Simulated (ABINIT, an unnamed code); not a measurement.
# Do two plane-wave codes agree on KBr (Fm-3m)?, part 2 of 2

Wanted: a cross-check of GW on KBr (Fm-3m) between programs and kinds of potentials.

ABINIT 10.8.3 and the unnamed code; LDA and many-body steps on it, plane waves. Known limits of the many-body steps: not at the basis limit; no spin-orbit coupling.

So far. Step 3 (Screening, 4×4×4 mesh, 95 bands, screening to 141.5 eV): Local fields lower ε∞ by 17 %. Step 4 (ABINIT, norm-conserving, Godby-Needs plasmon pole): The gap on the mesh goes from 4.03 eV to 6.79 eV, a correction of +2.75 eV.

## Step 6: ABINIT, norm-conserving, contour deformation

This step: G0W0 on LDA, plane waves, norm-conserving pseudopotentials.

Contents of run.abi:

```
acell 3*1.0 Angstrom
rprim 
  0.000000000000 3.300000000000 3.300000000000
  3.300000000000 0.000000000000 3.300000000000
  3.300000000000 3.300000000000 0.000000000000
ntypat 2
znucl 19 35
natom 2
typat 1 2
xred 
  0.000000000000 0.000000000000 0.000000000000
  0.500000000000 0.500000000000 0.500000000000
pp_dirpath "pseudos"
pseudos "K.upf, Br.upf"
ecut 32
ngkpt 4 4 4
nshiftk 1
shiftk 0 0 0
kptopt 1
chksymbreak 0
istwfk *1
occopt 1
irdwfk 1
optdriver 4
nband 95
gwcalctyp 2
ecutsigx 32
symsigma 1
nkptgw 1
kptgw 
  0.0000000000 0.0000000000 0.0000000000
bdgw 
  6 12
ecuteps 5.2
irdscr 1
indata_prefix "in"
outdata_prefix "out"
tmpdata_prefix "tmp"
```

Started as:

```sh
OMP_NUM_THREADS=1 mpirun -n 4 abinit run.abi > log
```

Numbers of over 12 decimals in the logs are rounded to 6 here.

The program printed:

```text
.Version 10.8.3 of ABINIT. v10.8.2 released Aug 2026.

 Symmetries : space group Fm -3 m (#225); Bravais cF (face-center cubic)
[... echo of the input left out ...]
== DATASET  1 ==================================================================
-   mpi_nproc: 4, omp_nthreads: 1 (-1 if OMP is not activated)

--- !DatasetInfo
iteration_state: {dtset: 1, }
dimensions: {natom: 2, nkpt: 8, mband: 95, nsppol: 1, nspinor: 1, nspden: 1, mpw: 4279, }
cutoff_energies: {ecut:  32.0, pawecutdg:  -1.0, }
electrons: {nelect:   1.60000000E+01, charge:   0.00000000E+00, occopt:   1.00000000E+00, tsmear:   1.00000000E-02, }

 SIGMA: Calculation of the GW corrections

 Based on a program developped by R.W. Godby, V. Olevano, G. Onida, and L. Reining.
 Incorporated in ABINIT by V. Olevano, G.-M. Rignanese, and M. Torrent.
.Using double precision arithmetic ; gwpc =  8

[... cell and pseudopotentials left out ...]
--------------------------------------------------------------------------------

 ==== K-mesh for the wavefunctions ====
 Number of points in the irreducible wedge :     8
[... list of points left out ...]
 Together with 48 symmetry operations and time-reversal symmetry
 yields    64 points in the full Brillouin Zone.

 ==== Q-mesh for screening function ====
 Number of points in the irreducible wedge :     8
[... list of points left out ...]
 Together with 48 symmetry operations and time-reversal symmetry
 yields    64 points in the full Brillouin Zone.

 vcoul_init : cutoff-mode = AUXILIARY_FUNCTION
 q-points for optical limit:   1
     1)      0.000010    0.000020    0.000030
 setmesh: FFT mesh size selected  =    45x   45x   45
          total number of points  =        91125

 Number of electrons calculated from density =   16.0000; Expected =   16.0000
[...]
number of symmetry operations                      48
 number of k-points in BZ                           64
 number of q-points in BZ                           64
 number of frequencies for dSigma/dE                 9
 frequency step for dSigma/dE [eV]                0.25
 number of omega for Sigma on real axis              0
 max omega for Sigma on real axis  [eV]           0.00
 zcut for avoiding poles [eV]                     0.10

 EPSILON^-1 parameters (SCR file):
 dimension of the eps^-1 matrix on file            283
 dimension of the eps^-1 matrix used               283
 number of plane-waves for wavefunctions          4279
 number of bands                                    95
 number of q-points in IBZ                           8
 number of frequencies                              24
 number of real frequencies                         16
 number of imag frequencies                          8

 matrix elements of self-energy operator (all in [eV])

 Perturbative Calculation

--- !SelfEnergy_ee
iteration_state: {dtset: 1, }
kpoint     : [   0.000,    0.000,    0.000, ]
spin       : 1
KS_gap     :    4.032
QP_gap     :    6.743
Delta_QP_KS:    2.711
data: !SigmaeeData |
     Band     E0 <VxcDFT>   SigX SigC(E0)      Z dSigC/dE  Sig(E)    E-E0       E
        6  -0.201 -12.640 -16.505   1.846   0.799  -0.252 -14.253  -1.612  -1.814
        6   0.000   0.000   0.000   0.000   0.000   0.000   0.000   0.000   0.000
        7  -0.201 -12.640 -16.505   1.846   0.799  -0.252 -14.253  -1.612  -1.814
[...]
12   7.158  -8.721  -3.699  -2.957   0.848  -0.179  -6.969   1.752   8.910
       12   0.000   0.000   0.000  -0.001   0.000   0.000  -0.001  -0.001  -0.001

== END DATASET(S) ==============================================================
================================================================================

 -outvars: echo values of variables after computation  --------
           etotal      0.0000000000E+00
            nband          95
             nkpt           8
          spgroup         225
 [... the other variables as echoed above ...]

 Calculation completed.
```

This step gave:

| Item | Value |
| --- | --- |
| G0W0 gap on the points computed | 6.744 eV |
| starting gap on the mesh | 4.032 eV |
| k of the valence top | 0, 0, 0 |
| k of the conduction bottom | 0, 0, 0 |
| Z at the valence top | 0.799 |
| Z at the conduction bottom | 0.857 |
| least direct G0W0 gap on the computed points | 6.744 eV |

Against G0W0 in ABINIT (4×4×4 mesh, 95 bands, screening to 141.5 eV, Godby-Needs plasmon pole), the gap moves by −0.041 eV.

## Step 7: unnamed code, norm-conserving, Godby-Needs plasmon pole

This step: unnamed code; G0W0 on LDA, plane waves, norm-conserving pseudopotentials.

Now the one-shot GW correction: screening in the RPA, then the self-energy of the levels asked for.

Contents of input.yaml:

```yaml
crystal:
  lattice:
    - [0.0, 3.3, 3.3]
    - [3.3, 0.0, 3.3]
    - [3.3, 3.3, 0.0]
  atoms:
    - { symbol: K, position: [0.0, 0.0, 0.0] }
    - { symbol: Br, position: [0.5, 0.5, 0.5] }
kpoints:
  mp_grid: { grid: [4, 4, 4] }
hamiltonian:
  xc: lda
  pseudopotentials: { kind: nc, accuracy: standard }
scf:
  occupations: { method: fixed }
gw:
  n_empty_bands: 87
  ecut_chi: 141.5
  qp_bands: [v2, c2]
  qp_kpoints: [[0.0, 0.0, 0.0]]
  screening: { model: godby_needs }
  pair_densities: pseudo
  plasmon_pole_fit_frequency: 17.5199
basis:
  ecutwfc: 870.76
```

Started as:

```sh
dft run input.yaml --threads 4 --pin off --max-ram 7372MiB --backend cpu --events-out ev --progress --plain --runs-dir out
```

The program printed:

```text
Warning: basis.ecutwfc = 870.76 eV is below the records' recommended 979.609905 eV, and the density's cutoff is lower with it unless basis.ecutrho_ratio is high enough to keep the records' density cutoff: compare with a run at a higher cutoff
Engine: dft, aarch64-unknown-linux-gnu
Pseudopotentials: kind: nc
Pseudopotential: K, nc, valence charge 9, recommended cutoff 979.609905 eV (normal), K.nc.paw (PseudoDojo's, or run here from an input of PseudoDojo's; its table is named by hamiltonian.pseudopotentials.accuracy)
Pseudopotential: Br, nc, valence charge 7, recommended cutoff 598.650497 eV (normal), Br.nc.paw (PseudoDojo's, or run here from an input of PseudoDojo's; its table is named by hamiltonian.pseudopotentials.accuracy)
Functional definition: SPW92
  exchange = slater_x
  correlation = pw_c
Crystal: 2 atoms, lattice volume = 71.874 Å³
Basis set: ecut = 870.76 eV, 4279 PW (Γ)
Bands: 12, of which v1, the nominal top of the filled ones, is band 8 counted from 1 (7 counted from 0)
Symmetry: 48 space group operations
Space group: Fm-3m (ITA 225), of the structure as read, at distance tolerance 4.2e-5 Å
k-points: 8 of 64
Non-local potential: K, projectors of the file, l = 0: 2, l = 1: 2, l = 2: 2
Non-local potential: Br, projectors of the file, l = 0: 2, l = 1: 2, l = 2: 2
Initial density: superposition of atomic densities (chi_scale 0.1, normalization cell, long waves kept (reshape's long-wave potential 0.00 eV rms))
Initial wavefunctions: pseudopotential atomic-orbital guess
Functional: x = slater, c = lda
SCF iter   1: F=—  HF=-1247.871477 eV  |F-HF|=—  |Δ(HF+E_count)|=         —  Δρ=3.67e-2  dr2=1.60e0  ethr=3.10e-3  ⟨swp⟩=6.5  Hψ=624  notcnv=0  defer=13
preconditioner: auto → none  [insulator: Δε(μ)=3.109 eV  Ē_g=14.548 eV  n_scr=14 (ndim 8)  ℏωp=16.4 eV  f_vac=0.000  ε∞_Penn≈2.3]
SCF iter   2: F=—  HF=-1247.166473 eV  |F-HF|=—  |Δ(HF+E_count)|=   7.05e-1  Δρ=8.33e-3  dr2=7.78e-2  ethr=3.10e-3  ⟨swp⟩=4.0  Hψ=301  notcnv=0  defer=13
SCF iter   3: F=—  HF=-1247.144848 eV  |F-HF|=—  |Δ(HF+E_count)|=   2.16e-2  Δρ=3.67e-3  dr2=9.58e-3  ethr=4.86e-4  ⟨swp⟩=2.9  Hψ=154  notcnv=0  defer=16
SCF iter   4: F=—  HF=-1247.143729 eV  |F-HF|=—  |Δ(HF+E_count)|=   1.12e-3  Δρ=9.71e-4  dr2=1.00e-3  ethr=5.99e-5  ⟨swp⟩=3.4  Hψ=139  notcnv=0  defer=14
SCF iter   5: F=—  HF=-1247.143683 eV  |F-HF|=—  |Δ(HF+E_count)|=   4.63e-5  Δρ=1.12e-4  dr2=1.32e-5  ethr=6.28e-6  ⟨swp⟩=3.5  Hψ=177  notcnv=0  defer=14
SCF iter   6: F=—  HF=-1247.143688 eV  |F-HF|=—  |Δ(HF+E_count)|=   5.52e-6  Δρ=1.28e-5  dr2=1.53e-7  ethr=8.23e-8  ⟨swp⟩=2.6  Hψ=162  notcnv=0  defer=13
SCF iter   7: F=-1247.143688 eV  HF=-1247.143688 eV  |F-HF|=1.63e-9  |Δ(HF+E_count)|=   6.05e-8  Δρ=2.20e-6  dr2=2.62e-9  ethr=6.25e-10  ⟨swp⟩=8.4  Hψ=620  notcnv=0
SCF 1 converged in 7 iterations: F = -1247.143688 eV  dr2 = 2.62e-9
NSCF: frozen V_eff on 8 k-points
G₀W₀ screening: q 1/8
[... further progress lines ...]
NSCF: frozen V_eff on 1 k-points
SCF converged after 7 iterations
Free energy (F): -1247.143688 eV
Harris-Foulkes:  -1247.143688 eV  (|F-HF|=1.63e-9)
Internal energy: -1247.143688 eV  (E = F + TS)
E sigma→0 (E₀):  -1247.143688 eV
Fermi energy:    0.835308 eV
--- Per-component energies (eV) ---
  E_band       = -136.218473
  E_kinetic    = 398.791697
  E_local      = -975.739958  (includes V_loc(G=0)·N_el)
  E_nonlocal   = 179.388536
  E_hartree    = 260.934308
  E_xc         = -310.532425
  E_vxc        = -260.526413  (∫ρ·V_xc dr)
  E_ewald      = -799.985846
  E_smearing   = -0.000000  (= −TS)
  E_closure    = -0.000000  (closes the sum)
  Σ components = -1247.143688   (vs F -1247.143688, Δ=0.00e0)
--- Band table (eV; the first three rows and the last of 8) ---
  k-point 0: bands = [... 4 lower, -10.2958, 0.8353, 0.8353, 0.8353, 4.8665, 8.1935, 8.1935, 8.1935]
  k-point 1: bands = [... 4 lower, -10.1807, 0.1159, 0.6522, 0.6522, 6.1562, 8.0418, 8.9000, 8.9000]
  k-point 2: bands = [... 4 lower, -10.0756, -0.4120, 0.4843, 0.4843, 7.0812, 8.7634, 10.3502, 10.3502]
  k-point 7: bands = [... 4 lower, -10.2135, 0.2185, 0.2185, 0.2685, 7.9342, 7.9342, 8.7988, 9.5515]
--- G₀W₀: ω_p = 17.5199 eV, 64 q-points, 87 empty bands' worth ---
  eigenvalues of the whole cell's RPA ε∞ on this k-mesh (on a slab, of 1 + 4πα/V) = 2.4854, 2.4854, 2.4854; static W/v taken at q = 0 is 0.402357
  GN-PPA: 1523708/4776481 pairs with Re ω̃² < 0 across q-mesh
  bands read: the sum over 95 bands ends inside a degenerate multiplet in 2 slots, whose members it reads at an even weight; the widest, k=1: bands 95 to 96 (counted from 1) at 1/2 each
    ik  band        ε_KS         Σx   Σc(E_QP)       V_xc       Z   E_QP_lin       E_QP  E_QP is
     0     7      0.8353   -16.6032     2.2912   -12.6401  0.8083    -0.8591    -0.8367  root
     0     8      0.8353   -16.6032     2.2912   -12.6401  0.8083    -0.8591    -0.8367  root
     0     9      4.8665    -3.1944    -3.0031    -7.2722  0.8597     5.9480     5.9412  root
     0    10      8.1935    -3.6990    -3.3096    -8.7214  0.8536     9.9262     9.9063  root
```

The job ended after 4.4 s (4 threads; peak memory 0.48 GiB; 17 s of CPU time).

Reading the cycles: dr2 is the Hartree energy of the density residual (eV), the measure of convergence; HF is the Harris–Foulkes estimate of the energy, which meets the free energy F at convergence.

Numbers from this step:

| Property | Result |
| --- | --- |
| G0W0 gap on the points computed | 6.778 eV |
| starting gap on the mesh | 4.031 eV |
| Z at the valence top | 0.8083 |
| Z at the conduction bottom | 0.8597 |
| k of the valence top | 0, 0, 0 |
| k of the conduction bottom | 0, 0, 0 |
| gap by the linearised equation | 6.807 eV |

Against G0W0 in ABINIT (4×4×4 mesh, 95 bands, screening to 141.5 eV, Godby-Needs plasmon pole), the gap moves by −0.007 eV.

## Step 8: unnamed code, PAW, contour deformation

This step: G0W0 on LDA, plane waves, PAW.

input.yaml, the sections that differ from step 7:

```yaml
hamiltonian:
  xc: lda
gw:
  n_empty_bands: 87
  ecut_chi: 141.5
  qp_bands: [v2, c2]
  qp_kpoints: [[0.0, 0.0, 0.0]]
  screening: { model: contour_deformation }
# crystal, kpoints, scf: as in step 7
# basis: removed
```

The program printed:

```text
[...]
Crystal: 2 atoms, lattice volume = 71.874 Å³
Basis set: ecut = 420 eV, 1411 PW (Γ)
Bands: 12, of which v1, the nominal top of the filled ones, is band 8 counted from 1 (7 counted from 0)
Symmetry: 48 space group operations
[...]
k-points: 8 of 64
[...]
SCF iter   1: F=—  HF=-4193.599377 eV  |F-HF|=—  |Δ(HF+E_count)|=         —  Δρ=4.70e-3  dr2=9.70e-3  ethr=1.77e-3  ⟨swp⟩=5.4  Hψ=528  notcnv=0  defer=13
[...]
SCF iter   6: F=-4193.596244 eV  HF=-4193.596244 eV  |F-HF|=9.41e-9  |Δ(HF+E_count)|=   2.68e-9  Δρ=3.23e-6  dr2=1.14e-8  ethr=3.52e-10  ⟨swp⟩=3.9  Hψ=434  notcnv=0
SCF 1 converged in 6 iterations: F = -4193.596244 eV  dr2 = 1.14e-8
[...]
NSCF: frozen V_eff on 8 k-points
G₀W₀ screening: q 1/8
[... further progress lines ...]
[...]
SCF converged after 6 iterations
Free energy (F): -4193.596244 eV
[...]
Internal energy: -4193.596244 eV  (E = F + TS)
E sigma→0 (E₀):  -4193.596244 eV
Fermi energy:    0.788131 eV
[...]
--- Band table (eV; the first three rows and the last of 8) ---
  k-point 0: bands = [... 4 lower, -10.3462, 0.7881, 0.7881, 0.7881, 4.8179, 8.1438, 8.1438, 8.1438]
  k-point 1: bands = [... 4 lower, -10.2306, 0.0682, 0.6050, 0.6050, 6.1078, 7.9922, 8.8500, 8.8500]
  k-point 2: bands = [... 4 lower, -10.1252, -0.4601, 0.4370, 0.4370, 7.0313, 8.7156, 10.2997, 10.2997]
  k-point 7: bands = [... 4 lower, -10.2636, 0.1706, 0.1706, 0.2209, 7.8847, 7.8847, 8.7496, 9.5038]
--- G₀W₀: contour deformation, 5 samples at zero and on the imaginary axis and 2 off it, 64 q-points, 87 empty bands' worth ---
[...]
0     7      0.7881   -19.4504     2.2535   -15.8039  0.7959    -0.6325    -0.6047  root
     0     8      0.7881   -19.4504     2.2535   -15.8039  0.7959    -0.6325    -0.6047  root
     0     9      4.8179    -4.3693    -3.0145    -8.5520  0.8536     5.9989     5.9862  root
     0    10      8.1438    -3.9853    -3.3788    -9.1058  0.8432     9.9237     9.8854  root
```

The job ended after 3.5 s (4 threads; peak memory 0.34 GiB; 12 s of CPU time).

Numbers from this step:

| Quantity | Value |
| --- | --- |
| G0W0 gap on the points computed | 6.591 eV |
| starting gap on the mesh | 4.030 eV |
| Z at the valence top | 0.7959 |
| Z at the conduction bottom | 0.8536 |
| k of the valence top | 0, 0, 0 |
| k of the conduction bottom | 0, 0, 0 |
| gap by the linearised equation | 6.631 eV |

Against G0W0 in ABINIT (4×4×4 mesh, 95 bands, screening to 141.5 eV, contour deformation), the gap moves by −0.153 eV.

## Step 9: unnamed code, norm-conserving, contour deformation

This step: G0W0 on LDA, plane waves, norm-conserving pseudopotentials.

Edit input.yaml of step 8 so:

```diff
@@ -12,2 +12,3 @@
   xc: lda
+  pseudopotentials: { kind: nc, accuracy: standard }
 scf:
@@ -20 +21,4 @@
   screening: { model: contour_deformation }
+  pair_densities: pseudo
+basis:
+  ecutwfc: 870.76
```

The program printed:

```text
[...]
Crystal: 2 atoms, lattice volume = 71.874 Å³
Basis set: ecut = 870.76 eV, 4279 PW (Γ)
Bands: 12, of which v1, the nominal top of the filled ones, is band 8 counted from 1 (7 counted from 0)
Symmetry: 48 space group operations
[...]
k-points: 8 of 64
[...]
k-point 7: bands = [... 4 lower, -10.2135, 0.2185, 0.2185, 0.2685, 7.9342, 7.9342, 8.7988, 9.5515]
[...]
0     7      0.8353   -16.6032     2.3125   -12.6401  0.7948    -0.8557    -0.8154  root
     0     8      0.8353   -16.6032     2.3125   -12.6401  0.7948    -0.8557    -0.8154  root
     0     9      4.8665    -3.1944    -3.0224    -7.2722  0.8533     5.9322     5.9220  root
     0    10      8.1935    -3.6990    -3.3468    -8.7214  0.8430     9.9040     9.8690  root
[key lines of the parts left out:]
SCF converged after 7 iterations
Free energy (F): -1247.143688 eV
Fermi energy:    0.835308 eV
```

Wall time 5.4 s (4 threads); peak memory 0.45 GiB; 20 s of CPU time.

This step gave:

```yaml
g0w0_gap_on_the_points_computed: 6.737 eV
starting_gap_on_the_mesh: 4.031 eV
k_of_the_valence_top: 0, 0, 0
k_of_the_conduction_bottom: 0, 0, 0
gap_by_the_linearised_equation: 6.788 eV
```

Against G0W0 in ABINIT (4×4×4 mesh, 95 bands, screening to 141.5 eV, contour deformation), the gap moves by −0.007 eV.

## Step 10: Side by side

Times are wall times on the hardware named with each run, good to a factor of about two. A run's time includes the screening step that it read.

| run | mesh | bands | screening cutoff (eV) | DFT gap (eV) | gap on the mesh (eV) | direct (eV) | ε∞ used | time |
| --- | --- | --- | --- | --- | --- | --- | --- | --- |
| ABINIT, norm-conserving, Godby-Needs plasmon pole | 4×4×4 | 95 | 141.5 | 4.032 | 6.785 | 6.785 | 2.50 | - |
| ABINIT, norm-conserving, contour deformation | 4×4×4 | 95 | 141.5 | 4.032 | 6.744 | 6.744 | 2.51 | - |
| unnamed code, norm-conserving, Godby-Needs plasmon pole | 4×4×4 | 95 | 141.5 | 4.031 | 6.778 | - | 2.49 | 4.4 s |
| unnamed code, PAW, contour deformation | 4×4×4 | 95 | 141.5 | 4.030 | 6.591 | - | 2.49 | 3.5 s |
| unnamed code, norm-conserving, contour deformation | 4×4×4 | 95 | 141.5 | 4.031 | 6.737 | - | 2.49 | 5.4 s |

## Step 11: What came out

- ABINIT, norm-conserving, Godby-Needs plasmon pole: 6.785 eV
- ABINIT, norm-conserving, contour deformation: 6.744 eV
- unnamed code, norm-conserving, Godby-Needs plasmon pole: 6.778 eV
- unnamed code, PAW, contour deformation: 6.591 eV
- unnamed code, norm-conserving, contour deformation: 6.737 eV
- known limits: not at the basis limit; no spin-orbit coupling

unnamed code, norm-conserving, Godby-Needs plasmon pole lies −0.007 eV from ABINIT, norm-conserving, Godby-Needs plasmon pole; the starts differ by −0.001 eV and the shifts by −0.006 eV. The unnamed code solves the quasiparticle equation for its root while ABINIT linearises it; linearised, the unnamed code gives 6.807 eV, +0.022 eV from ABINIT. The unnamed code, PAW, contour deformation lies −0.153 eV from ABINIT, norm-conserving, contour deformation; the starts differ by −0.002 eV and the shifts by −0.151 eV. The unnamed code solves the quasiparticle equation for its root while ABINIT linearises it; linearised, the unnamed code gives 6.631 eV, −0.113 eV from ABINIT. The unnamed code, norm-conserving, contour deformation lies −0.007 eV from ABINIT, norm-conserving, contour deformation; the starts differ by −0.001 eV and the shifts by −0.006 eV. The unnamed code solves the quasiparticle equation for its root while ABINIT linearises it; linearised, the unnamed code gives 6.788 eV, +0.044 eV from ABINIT. Rows with PAW differ in potentials and in the treatment of core-valence exchange; only pairs with norm-conserving files and the same frequency model test the programs themselves. The unnamed code builds its density on the GW mesh itself and its time holds the whole chain; ABINIT read a density from a denser mesh. Bands and cutoff are finite, so the gap is not at the basis limit. The miss can reach some tenths of an eV and take either sign; the mesh is an error of its own. In the G0W0 runs levels were corrected at 1 k point alone, so a gap called «on the mesh» is the least over those, and an edge elsewhere would be missed. The many-body steps are scalar-relativistic: spin-orbit coupling is not in them.

[Paths, hosts, dates, memory and timing lines, banners, echoed tables and standing remarks are left out of the program output.]

[Logs are printed without paths, hosts, clocks, repeated set-up lines and the standing remarks that a program may print on its own settings, such as how far it seeks lower states.]

[Runs of the session that timed out or met a known fault of the program may be left out.]

[Hosts, paths, dates, database ids (printed as entryN), source tags and the programs' standing remarks are cut or masked in the printed files.]

[G0W0 gaps are taken among the corrected bands and points alone; a level outside them can change the order at an edge.]

[Where the unnamed code stands beside ABINIT at settings called matched, ABINIT's density can come from a denser mesh and the files from another edition; pairs whose starting gaps differed by over 0.03 eV were left out, so agreement reads better than it is.]
